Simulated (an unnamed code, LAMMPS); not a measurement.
**What do other settings change for Zn2+ BF4- in dimethoxyethane and tetrahydrofuran at 540 K (85 atoms)?**

Density of this cell: 1.02 g/cm³. The cell holds 85 atoms: 20 C, 8 O, 46 H, 2 B, 8 F and 1 Zn. Cell: a = 10.202 Å, b = 10.202 Å, c = 10.202 Å, α = 90.0°, β = 90.0°, γ = 90.0°. 3 dimethoxyethane, 2 tetrahydrofuran, 1 Zn2+, 2 BF4- placed at random, at 1.02 g/cm³; overlaps pushed apart, then 10 ps at 590 K with stiff harmonic cages for PF6 and BF4 with UFF radii; divalent ions of Li, Roberts, Chakravorty and Merz (J. Chem. Theory Comput. 9, 2733 (2013)); MMFF94 bonds, angles, torsions, charges and radii (Halgren, J. Comput. Chem. 17, 490 (1996)) in harmonic and 12-6 forms; charges of ions scaled by 0.8. Snapshot after 30 ps at 540 K and fixed volume.

Geometry: as built.

Reference run: Kohn-Sham DFT, PBE+D3(BJ), PAW (set soft_2), plane waves (unnamed code), cutoff 420 eV, Γ point, fixed occupations.

```
r.m.s. force component                           : 1.226 eV/Å
pressure                                         : 2.736 GPa
gap (highest filled to lowest empty level) : 4.083 eV
SCF cycles                                       : 10
time                                             : 8.3 min on 4 threads of Arm Neoverse N1, shared host
```

Variants, in no order:
A. own harder PAW set (1050 eV)
B. functional HSE06+D3(BJ)
C. k-mesh 2×2×2
D. cutoff 600 eV

Q: Order the variants from the smallest to the largest r.m.s. change of the forces.

C, D, A, B.

```
                        variant  Δ force, r.m.s. (meV/Å)  share of r.m.s. force (%)
                C. k-mesh 2×2×2                     2.87                      0.234
               D. cutoff 600 eV                     5.09                      0.415
A. own harder PAW set (1050 eV)                     10.2                      0.831
     B. functional HSE06+D3(BJ)                      208                       16.9
```

[Logs are printed without paths, hosts, clocks, repeated set-up lines and the standing remarks that a program may print on its own settings, such as how far it seeks lower states.]

[Hosts, paths, dates, database ids (printed as entryN), source tags and the programs' standing remarks are cut or masked in the printed files.]

[The MMFF94 radii named for the starting cell were scaled by 0.96; in molecules described by MMFF94, hydrogen bound to N, O or S took a small fixed 12-6 site in their place.]
